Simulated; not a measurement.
# Preparing AlN (P6_3mc) as a host crystal, part 2 of 3

Aim: the runs on the perfect crystal AlN (P6_3mc) that a defect calculation needs first.

Plane-wave PAW DFT, r2SCAN; relaxation of the host's cell and atoms (the session's first sound run).

So far: The starting structure; Host cell relaxation.

## 3. Defect free supercell relaxed from its symmetric sites

This cell, the one that will hold the defects, is built from the relaxed host. Its coarser k-points can move the atoms a little, so it is relaxed from the symmetric sites, as the reference for the test of stability.

This step: plane-wave PAW DFT, r2SCAN; relaxation of the defect-free supercell from its symmetric sites.

System of this step: AlN (P6_3mc). The cell holds 96 atoms: 48 Al and 48 N. Its edges and angles: a = 10.762 Å, b = 10.762 Å, c = 9.957 Å, α = 90.0°, β = 90.0°, γ = 120.0°.

File pristine.symmetric/input.yaml:

```yaml
crystal:
  lattice:
    - [9.3202209214, 5.3810320579, 0.0]
    - [-9.3202209214, 5.3810320579, 0.0]
    - [0.0, 0.0, 9.9569092595]
  atoms:
    - { symbol: Al, position: [0.0, 0.1666666666, 0.2485912109] }
    - { symbol: Al, position: [0.1666666666, 0.0, 0.2485912109] }
    - { symbol: Al, position: [0.3333333334, 0.3333333334, 0.2485912109] }
    - { symbol: Al, position: [0.0, 0.3333333334, 0.4985912109] }
    - { symbol: Al, position: [0.1666666666, 0.1666666666, 0.4985912109] }
    - { symbol: Al, position: [0.3333333334, 0.0, 0.4985912109] }
    - { symbol: "N", position: [0.0, 0.3333333334, 0.1894087891] }
    - { symbol: "N", position: [0.1666666666, 0.1666666666, 0.1894087891] }
    - { symbol: "N", position: [0.3333333334, 0.0, 0.1894087891] }
    - { symbol: "N", position: [0.0, 0.1666666666, 0.4394087891] }
    - { symbol: "N", position: [0.1666666666, 0.0, 0.4394087891] }
    - { symbol: "N", position: [0.3333333334, 0.3333333334, 0.4394087891] }
    - { symbol: Al, position: [0.0, 0.1666666666, 0.7485912109] }
    - { symbol: Al, position: [0.1666666666, 0.0, 0.7485912109] }
    - { symbol: Al, position: [0.3333333334, 0.3333333334, 0.7485912109] }
    - { symbol: Al, position: [0.0, 0.3333333334, 0.9985912109] }
    - { symbol: Al, position: [0.1666666666, 0.1666666666, 0.9985912109] }
    - { symbol: Al, position: [0.3333333334, 0.0, 0.9985912109] }
    - { symbol: "N", position: [0.0, 0.3333333334, 0.6894087891] }
    - { symbol: "N", position: [0.1666666666, 0.1666666666, 0.6894087891] }
    - { symbol: "N", position: [0.3333333334, 0.0, 0.6894087891] }
    - { symbol: "N", position: [0.0, 0.1666666666, 0.9394087891] }
    - { symbol: "N", position: [0.1666666666, 0.0, 0.9394087891] }
    - { symbol: "N", position: [0.3333333334, 0.3333333334, 0.9394087891] }
    - { symbol: Al, position: [0.0, 0.6666666666, 0.2485912109] }
    - { symbol: Al, position: [0.1666666666, 0.5, 0.2485912109] }
    - { symbol: Al, position: [0.3333333334, 0.8333333333, 0.2485912109] }
    - { symbol: Al, position: [0.0, 0.8333333333, 0.4985912109] }
    - { symbol: Al, position: [0.1666666666, 0.6666666666, 0.4985912109] }
    - { symbol: Al, position: [0.3333333334, 0.5, 0.4985912109] }
    - { symbol: "N", position: [0.0, 0.8333333333, 0.1894087891] }
    - { symbol: "N", position: [0.1666666666, 0.6666666666, 0.1894087891] }
    - { symbol: "N", position: [0.3333333334, 0.5, 0.1894087891] }
    - { symbol: "N", position: [0.0, 0.6666666666, 0.4394087891] }
    - { symbol: "N", position: [0.1666666666, 0.5, 0.4394087891] }
    - { symbol: "N", position: [0.3333333334, 0.8333333333, 0.4394087891] }
    - { symbol: Al, position: [0.0, 0.6666666666, 0.7485912109] }
    - { symbol: Al, position: [0.1666666666, 0.5, 0.7485912109] }
    - { symbol: Al, position: [0.3333333334, 0.8333333333, 0.7485912109] }
    - { symbol: Al, position: [0.0, 0.8333333333, 0.9985912109] }
    - { symbol: Al, position: [0.1666666666, 0.6666666666, 0.9985912109] }
    - { symbol: Al, position: [0.3333333334, 0.5, 0.9985912109] }
    - { symbol: "N", position: [0.0, 0.8333333333, 0.6894087891] }
    - { symbol: "N", position: [0.1666666666, 0.6666666666, 0.6894087891] }
    - { symbol: "N", position: [0.3333333334, 0.5, 0.6894087891] }
    - { symbol: "N", position: [0.0, 0.6666666666, 0.9394087891] }
    - { symbol: "N", position: [0.1666666666, 0.5, 0.9394087891] }
    - { symbol: "N", position: [0.3333333334, 0.8333333333, 0.9394087891] }
    - { symbol: Al, position: [0.5, 0.1666666666, 0.2485912109] }
    - { symbol: Al, position: [0.6666666666, 0.0, 0.2485912109] }
    - { symbol: Al, position: [0.8333333333, 0.3333333334, 0.2485912109] }
    - { symbol: Al, position: [0.5, 0.3333333334, 0.4985912109] }
    - { symbol: Al, position: [0.6666666666, 0.1666666666, 0.4985912109] }
    - { symbol: Al, position: [0.8333333333, 0.0, 0.4985912109] }
    - { symbol: "N", position: [0.5, 0.3333333334, 0.1894087891] }
    - { symbol: "N", position: [0.6666666666, 0.1666666666, 0.1894087891] }
    - { symbol: "N", position: [0.8333333333, 0.0, 0.1894087891] }
    - { symbol: "N", position: [0.5, 0.1666666666, 0.4394087891] }
    - { symbol: "N", position: [0.6666666666, 0.0, 0.4394087891] }
    - { symbol: "N", position: [0.8333333333, 0.3333333334, 0.4394087891] }
    - { symbol: Al, position: [0.5, 0.1666666666, 0.7485912109] }
    - { symbol: Al, position: [0.6666666666, 0.0, 0.7485912109] }
    - { symbol: Al, position: [0.8333333333, 0.3333333334, 0.7485912109] }
    - { symbol: Al, position: [0.5, 0.3333333334, 0.9985912109] }
    - { symbol: Al, position: [0.6666666666, 0.1666666666, 0.9985912109] }
    - { symbol: Al, position: [0.8333333333, 0.0, 0.9985912109] }
    - { symbol: "N", position: [0.5, 0.3333333334, 0.6894087891] }
    - { symbol: "N", position: [0.6666666666, 0.1666666666, 0.6894087891] }
    - { symbol: "N", position: [0.8333333333, 0.0, 0.6894087891] }
    - { symbol: "N", position: [0.5, 0.1666666666, 0.9394087891] }
    - { symbol: "N", position: [0.6666666666, 0.0, 0.9394087891] }
    - { symbol: "N", position: [0.8333333333, 0.3333333334, 0.9394087891] }
    - { symbol: Al, position: [0.5, 0.6666666666, 0.2485912109] }
    - { symbol: Al, position: [0.6666666666, 0.5, 0.2485912109] }
    - { symbol: Al, position: [0.8333333333, 0.8333333333, 0.2485912109] }
    - { symbol: Al, position: [0.5, 0.8333333333, 0.4985912109] }
    - { symbol: Al, position: [0.6666666666, 0.6666666666, 0.4985912109] }
    - { symbol: Al, position: [0.8333333333, 0.5, 0.4985912109] }
    - { symbol: "N", position: [0.5, 0.8333333333, 0.1894087891] }
    - { symbol: "N", position: [0.6666666666, 0.6666666666, 0.1894087891] }
    - { symbol: "N", position: [0.8333333333, 0.5, 0.1894087891] }
    - { symbol: "N", position: [0.5, 0.6666666666, 0.4394087891] }
    - { symbol: "N", position: [0.6666666666, 0.5, 0.4394087891] }
    - { symbol: "N", position: [0.8333333333, 0.8333333333, 0.4394087891] }
    - { symbol: Al, position: [0.5, 0.6666666666, 0.7485912109] }
    - { symbol: Al, position: [0.6666666666, 0.5, 0.7485912109] }
    - { symbol: Al, position: [0.8333333333, 0.8333333333, 0.7485912109] }
    - { symbol: Al, position: [0.5, 0.8333333333, 0.9985912109] }
    - { symbol: Al, position: [0.6666666666, 0.6666666666, 0.9985912109] }
    - { symbol: Al, position: [0.8333333333, 0.5, 0.9985912109] }
    - { symbol: "N", position: [0.5, 0.8333333333, 0.6894087891] }
    - { symbol: "N", position: [0.6666666666, 0.6666666666, 0.6894087891] }
    - { symbol: "N", position: [0.8333333333, 0.5, 0.6894087891] }
    - { symbol: "N", position: [0.5, 0.6666666666, 0.9394087891] }
    - { symbol: "N", position: [0.6666666666, 0.5, 0.9394087891] }
    - { symbol: "N", position: [0.8333333333, 0.8333333333, 0.9394087891] }
basis:
  ecutwfc: 500
  xc_grid: 2
hamiltonian:
  xc: r2scan
kpoints:
  mp_grid: { grid: [1, 1, 1] }
scf:
  occupations: { method: fermi_dirac, width: 0.01 }
  max_iter: 80
output:
  forces: true
relax:
  f_tol: 0.01
  max_steps: 60
  escape_saddle: false
checkpoint:
  write: "../pristine.symmetric.run"
  compress: false
  write_wavefunctions: false
  write_every: 100000
```

Launch:

```bash
$ dft run input.yaml --threads 4 --pin off --max-ram 7536MiB --backend cpu --events-out ev --progress --plain --runs-dir out
```

Numbers of over 12 decimals in the logs are rounded to 6 here.

Output:

```text
[...]
Crystal: 96 atoms, lattice volume = 998.726 Å³
Basis set: ecut = 500 eV, 25387 PW (Γ), exchange–correlation on 160×160×150 points (8 copies of the dense FFT grid, shifted against one another)
Bands: 288, of which v1, the nominal top of the filled ones, is band 192 counted from 1 (191 counted from 0)
Symmetry: 288 space group operations
[...]
k-points: 1
[...]
SCF iter   1: F=—  HF=-44563.479800 eV  |F-HF|=—  |Δ(HF+E_count)|=         —  Δρ=6.87e-3  dr2=4.73e-1  dr2_τ=7.61e0  ethr=1.77e-3  ⟨swp⟩=6.0  Hψ=1321  notcnv=0  defer=27
[...]
SCF iter   3: F=—  HF=-44566.901314 eV  |F-HF|=—  |Δ(HF+E_count)|=   2.91e-2  Δρ=1.13e-3  dr2=1.13e-2  dr2_τ=7.30e-4  ethr=4.99e-5  ⟨swp⟩=3.0  Hψ=355  notcnv=0  defer=21
automatic band count: iteration 3 solves 222 bands in place of 288: the levels show a gap, and the empty bands left out lie too high to hold charge; the band table lists the bands solved (type scf.n_extra_bands for more)
SCF iter   4: F=—  HF=-44566.901143 eV  |F-HF|=—  |Δ(HF+E_count)|=   1.71e-4  Δρ=3.07e-4  dr2=1.15e-3  dr2_τ=8.31e-5  ethr=2.94e-6  ⟨swp⟩=2.0  Hψ=401  notcnv=0  defer=21
[...]
SCF iter   6: F=-44566.901297 eV  HF=-44566.901296 eV  |F-HF|=3.22e-7  |Δ(HF+E_count)|=   4.44e-6  Δρ=1.36e-5  dr2=1.17e-6  dr2_τ=8.39e-8  ethr=6.51e-10  ⟨swp⟩=2.0  Hψ=787  notcnv=0
SCF 1 converged in 6 iterations: F = -44566.901297 eV  dr2 = 1.17e-6
[...]
relax step   1: F+E_penalty+E_count = -44566.90129660 eV  Δ(F+E_penalty+E_count) = +0.000e0 eV  max|allowed force component| = 7.541e-3 eV/Å  Δτ_max = 0.0000 Å  (6 SCF iters, dr2 threshold 2.50e-6 eV, accepted)
[...]
SCF iter   3: F=-44566.901297 eV  HF=-44566.901297 eV  |F-HF|=3.61e-9  |Δ(HF+E_count)|=   1.74e-7  Δρ=1.50e-6  dr2=1.58e-8  dr2_τ=5.39e-9  ethr=2.60e-11  ⟨swp⟩=1.0  Hψ=683  notcnv=0
SCF 2 converged in 3 iterations: F = -44566.901297 eV  dr2 = 1.58e-8
relax step   2: F+E_penalty+E_count = -44566.90129667 eV  Δ(F+E_penalty+E_count) = -7.043e-8 eV  max|allowed force component| = 7.527e-3 eV/Å  Δτ_max = 0.0000 Å  (3 SCF iters, accepted)
[...]
SCF iter   2: F=-44566.901297 eV  HF=-44566.901297 eV  |F-HF|=1.63e-9  |Δ(HF+E_count)|=  3.20e-10  Δρ=5.15e-7  dr2=2.02e-9  dr2_τ=3.29e-10  ethr=4.15e-12  ⟨swp⟩=3.0  Hψ=620  notcnv=0
SCF 3 converged in 2 iterations: F = -44566.901297 eV  dr2 = 2.02e-9
SCF converged after 2 iterations
Free energy (F): -44566.901297 eV
[...]
Internal energy: -44566.901297 eV  (E = F + TS)
E sigma→0 (E₀):  -44566.901297 eV
Fermi energy:    9.373025 eV
[...]
--- Forces (eV/Å), atoms counted from 1 ---
  atom   1  Al    -0.00000000     0.00000000    -0.00736192
  atom   2  Al    -0.00000000     0.00000000    -0.00736192
  atom   3  Al    -0.00000000     0.00000000    -0.00736192
  atom   4  Al     0.00000000    -0.00000000    -0.00736192
  atom   5  Al     0.00000000     0.00000000    -0.00736192
  atom   6  Al     0.00000000    -0.00000000    -0.00736192
  atom   7  N     -0.00000000    -0.00000000     0.00769158
  atom   8  N     -0.00000000     0.00000000     0.00769158
  atom   9  N     -0.00000000     0.00000000     0.00769158
  atom  10  N      0.00000000    -0.00000000     0.00769158
  atom  11  N      0.00000000    -0.00000000     0.00769158
  atom  12  N      0.00000000    -0.00000000     0.00769158
  atom  13  Al    -0.00000000     0.00000000    -0.00736192
  atom  14  Al    -0.00000000     0.00000000    -0.00736192
  atom  15  Al    -0.00000000     0.00000000    -0.00736192
  atom  16  Al     0.00000000    -0.00000000    -0.00736192
  atom  17  Al     0.00000000     0.00000000    -0.00736192
  atom  18  Al     0.00000000    -0.00000000    -0.00736192
  atom  19  N     -0.00000000     0.00000000     0.00769158
  atom  20  N     -0.00000000     0.00000000     0.00769158
  atom  21  N     -0.00000000    -0.00000000     0.00769158
  atom  22  N      0.00000000    -0.00000000     0.00769158
  atom  23  N      0.00000000    -0.00000000     0.00769158
  atom  24  N      0.00000000    -0.00000000     0.00769158
  atom  25  Al    -0.00000000    -0.00000000    -0.00736192
  atom  26  Al    -0.00000000    -0.00000000    -0.00736192
  atom  27  Al    -0.00000000     0.00000000    -0.00736192
  atom  28  Al     0.00000000    -0.00000000    -0.00736192
  atom  29  Al     0.00000000     0.00000000    -0.00736192
  atom  30  Al     0.00000000    -0.00000000    -0.00736192
  atom  31  N     -0.00000000    -0.00000000     0.00769158
  atom  32  N     -0.00000000     0.00000000     0.00769158
  atom  33  N     -0.00000000     0.00000000     0.00769158
  atom  34  N      0.00000000    -0.00000000     0.00769158
  atom  35  N      0.00000000     0.00000000     0.00769158
  atom  36  N      0.00000000     0.00000000     0.00769158
  atom  37  Al    -0.00000000     0.00000000    -0.00736192
  atom  38  Al    -0.00000000     0.00000000    -0.00736192
  atom  39  Al    -0.00000000     0.00000000    -0.00736192
  atom  40  Al     0.00000000     0.00000000    -0.00736192
[...]
atom  85  Al    -0.00000000    -0.00000000    -0.00736192
  atom  86  Al    -0.00000000     0.00000000    -0.00736192
  atom  87  Al    -0.00000000     0.00000000    -0.00736192
  atom  88  Al     0.00000000    -0.00000000    -0.00736192
  atom  89  Al     0.00000000     0.00000000    -0.00736192
  atom  90  Al     0.00000000    -0.00000000    -0.00736192
  atom  91  N     -0.00000000    -0.00000000     0.00769158
  atom  92  N     -0.00000000    -0.00000000     0.00769158
  atom  93  N     -0.00000000    -0.00000000     0.00769158
  atom  94  N      0.00000000    -0.00000000     0.00769158
  atom  95  N      0.00000000     0.00000000     0.00769158
  atom  96  N      0.00000000     0.00000000     0.00769158
  max |Σ_I F_I| component: 1.58e-2 eV/Å
--- Relaxed structure (2 steps of the walk, 2 accepted, 0 SCFs on fresh bases) ---
  F+E_penalty+E_count = -44566.90129667 eV   max|allowed force component| = 7.527e-3 eV/Å
  atoms:
    - { symbol: Al, position: [0.0, 0.166667, 0.2485912109] }
    - { symbol: Al, position: [0.166667, -1.3877787807814457e-17, 0.2485912109] }
    - { symbol: Al, position: [0.333333, 0.333333, 0.2485912109] }
    - { symbol: Al, position: [0.0, 0.333333, 0.498591] }
    - { symbol: Al, position: [0.166667, 0.166667, 0.498591] }
    - { symbol: Al, position: [0.333333, 0.0, 0.498591] }
    - { symbol: N, position: [0.0, 0.333333, 0.1894087891] }
    - { symbol: N, position: [0.166667, 0.166667, 0.1894087891] }
    - { symbol: N, position: [0.333333, 0.0, 0.1894087891] }
    - { symbol: N, position: [0.0, 0.166667, 0.4394087891] }
    - { symbol: N, position: [0.166667, -1.3877787807814457e-17, 0.4394087891] }
    - { symbol: N, position: [0.333333, 0.333333, 0.4394087891] }
    - { symbol: Al, position: [0.0, 0.166667, 0.7485912109] }
    - { symbol: Al, position: [0.166667, -1.3877787807814457e-17, 0.7485912109] }
    - { symbol: Al, position: [0.333333, 0.333333, 0.7485912109] }
    - { symbol: Al, position: [0.0, 0.333333, 0.9985912109] }
    - { symbol: Al, position: [0.166667, 0.166667, 0.9985912109] }
    - { symbol: Al, position: [0.333333, 0.0, 0.9985912109] }
    - { symbol: N, position: [0.0, 0.333333, 0.6894087891] }
    - { symbol: N, position: [0.166667, 0.166667, 0.6894087891] }
    - { symbol: N, position: [0.333333, 0.0, 0.6894087891] }
    - { symbol: N, position: [0.0, 0.166667, 0.9394087891] }
    - { symbol: N, position: [0.166667, -1.3877787807814457e-17, 0.9394087891] }
    - { symbol: N, position: [0.333333, 0.333333, 0.9394087891] }
    - { symbol: Al, position: [0.0, 0.666667, 0.2485912109] }
    - { symbol: Al, position: [0.166667, 0.5, 0.2485912109] }
    - { symbol: Al, position: [0.333333, 0.833333, 0.2485912109] }
    - { symbol: Al, position: [0.0, 0.833333, 0.498591] }
    - { symbol: Al, position: [0.166667, 0.666667, 0.498591] }
    - { symbol: Al, position: [0.333333, 0.5, 0.498591] }
    - { symbol: N, position: [0.0, 0.833333, 0.1894087891] }
    - { symbol: N, position: [0.166667, 0.666667, 0.1894087891] }
    - { symbol: N, position: [0.333333, 0.5, 0.1894087891] }
    - { symbol: N, position: [0.0, 0.666667, 0.4394087891] }
    - { symbol: N, position: [0.166667, 0.5, 0.4394087891] }
    - { symbol: N, position: [0.333333, 0.833333, 0.4394087891] }
    - { symbol: Al, position: [0.0, 0.666667, 0.7485912109] }
    - { symbol: Al, position: [0.166667, 0.5, 0.7485912109] }
    - { symbol: Al, position: [0.333333, 0.833333, 0.7485912109] }
    - { symbol: Al, position: [0.0, 0.833333, 0.9985912109] }
    - { symbol: Al, position: [0.166667, 0.666667, 0.9985912109] }
    - { symbol: Al, position: [0.333333, 0.5, 0.9985912109] }
    - { symbol: N, position: [0.0, 0.833333, 0.6894087891] }
    - { symbol: N, position: [0.166667, 0.666667, 0.6894087891] }
    - { symbol: N, position: [0.333333, 0.5, 0.6894087891] }
    - { symbol: N, position: [0.0, 0.666667, 0.9394087891] }
    - { symbol: N, position: [0.166667, 0.5, 0.9394087891] }
    - { symbol: N, position: [0.333333, 0.833333, 0.9394087891] }
    - { symbol: Al, position: [0.5, 0.166667, 0.2485912109] }
    - { symbol: Al, position: [0.666667, 0.0, 0.2485912109] }
    - { symbol: Al, position: [0.833333, 0.333333, 0.2485912109] }
    - { symbol: Al, position: [0.5, 0.333333, 0.498591] }
    - { symbol: Al, position: [0.666667, 0.166667, 0.498591] }
    - { symbol: Al, position: [0.833333, 0.0, 0.498591] }
    - { symbol: N, position: [0.5, 0.333333, 0.1894087891] }
    - { symbol: N, position: [0.666667, 0.166667, 0.1894087891] }
    - { symbol: N, position: [0.833333, 0.0, 0.1894087891] }
    - { symbol: N, position: [0.5, 0.166667, 0.4394087891] }
    - { symbol: N, position: [0.666667, 0.0, 0.4394087891] }
    - { symbol: N, position: [0.833333, 0.333333, 0.4394087891] }
    - { symbol: Al, position: [0.5, 0.166667, 0.7485912109] }
    - { symbol: Al, position: [0.666667, 0.0, 0.7485912109] }
    - { symbol: Al, position: [0.833333, 0.333333, 0.7485912109] }
    - { symbol: Al, position: [0.5, 0.333333, 0.9985912109] }
    - { symbol: Al, position: [0.666667, 0.166667, 0.9985912109] }
    - { symbol: Al, position: [0.833333, 0.0, 0.9985912109] }
    - { symbol: N, position: [0.5, 0.333333, 0.6894087891] }
    - { symbol: N, position: [0.666667, 0.166667, 0.6894087891] }
    - { symbol: N, position: [0.833333, 0.0, 0.6894087891] }
    - { symbol: N, position: [0.5, 0.166667, 0.9394087891] }
    - { symbol: N, position: [0.666667, 0.0, 0.9394087891] }
    - { symbol: N, position: [0.833333, 0.333333, 0.9394087891] }
    - { symbol: Al, position: [0.500000, 0.666667, 0.2485912109] }
    - { symbol: Al, position: [0.666667, 0.500000, 0.2485912109] }
    - { symbol: Al, position: [0.833333, 0.833333, 0.2485912109] }
    - { symbol: Al, position: [0.5, 0.833333, 0.498591] }
    - { symbol: Al, position: [0.666667, 0.666667, 0.498591] }
    - { symbol: Al, position: [0.833333, 0.5, 0.498591] }
    - { symbol: N, position: [0.5, 0.833333, 0.1894087891] }
    - { symbol: N, position: [0.666667, 0.666667, 0.1894087891] }
    - { symbol: N, position: [0.833333, 0.5, 0.1894087891] }
    - { symbol: N, position: [0.500000, 0.666667, 0.4394087891] }
    - { symbol: N, position: [0.666667, 0.500000, 0.4394087891] }
    - { symbol: N, position: [0.833333, 0.833333, 0.4394087891] }
    - { symbol: Al, position: [0.500000, 0.666667, 0.7485912109] }
    - { symbol: Al, position: [0.666667, 0.500000, 0.7485912109] }
    - { symbol: Al, position: [0.833333, 0.833333, 0.7485912109] }
    - { symbol: Al, position: [0.5, 0.833333, 0.9985912109] }
    - { symbol: Al, position: [0.666667, 0.666667, 0.9985912109] }
    - { symbol: Al, position: [0.833333, 0.5, 0.9985912109] }
    - { symbol: N, position: [0.5, 0.833333, 0.6894087891] }
    - { symbol: N, position: [0.666667, 0.666667, 0.6894087891] }
    - { symbol: N, position: [0.833333, 0.5, 0.6894087891] }
    - { symbol: N, position: [0.500000, 0.666667, 0.9394087891] }
    - { symbol: N, position: [0.666667, 0.500000, 0.9394087891] }
    - { symbol: N, position: [0.833333, 0.833333, 0.9394087891] }
```

Wall time 9.8 s (4 threads of Intel Xeon Platinum 8488C (Sapphire Rapids), shared host); peak memory 1.6 GiB.

Hardly anything moved in the relaxation; the energy changed by under 0.2 meV an atom.

(Continued in part 3 of 3.)

[Logs are printed without paths, hosts, clocks, repeated set-up lines and the standing remarks that a program may print on its own settings, such as how far it seeks lower states.]

[Hosts, paths, dates, database ids (printed as entryN), source tags and the programs' standing remarks are cut or masked in the printed files.]

[Runs of the host that timed out are not shown.]

[For some hosts the program warned that the k-mesh of the response run may be too coarse for force constants and the static dielectric constant; such warnings are not always shown.]
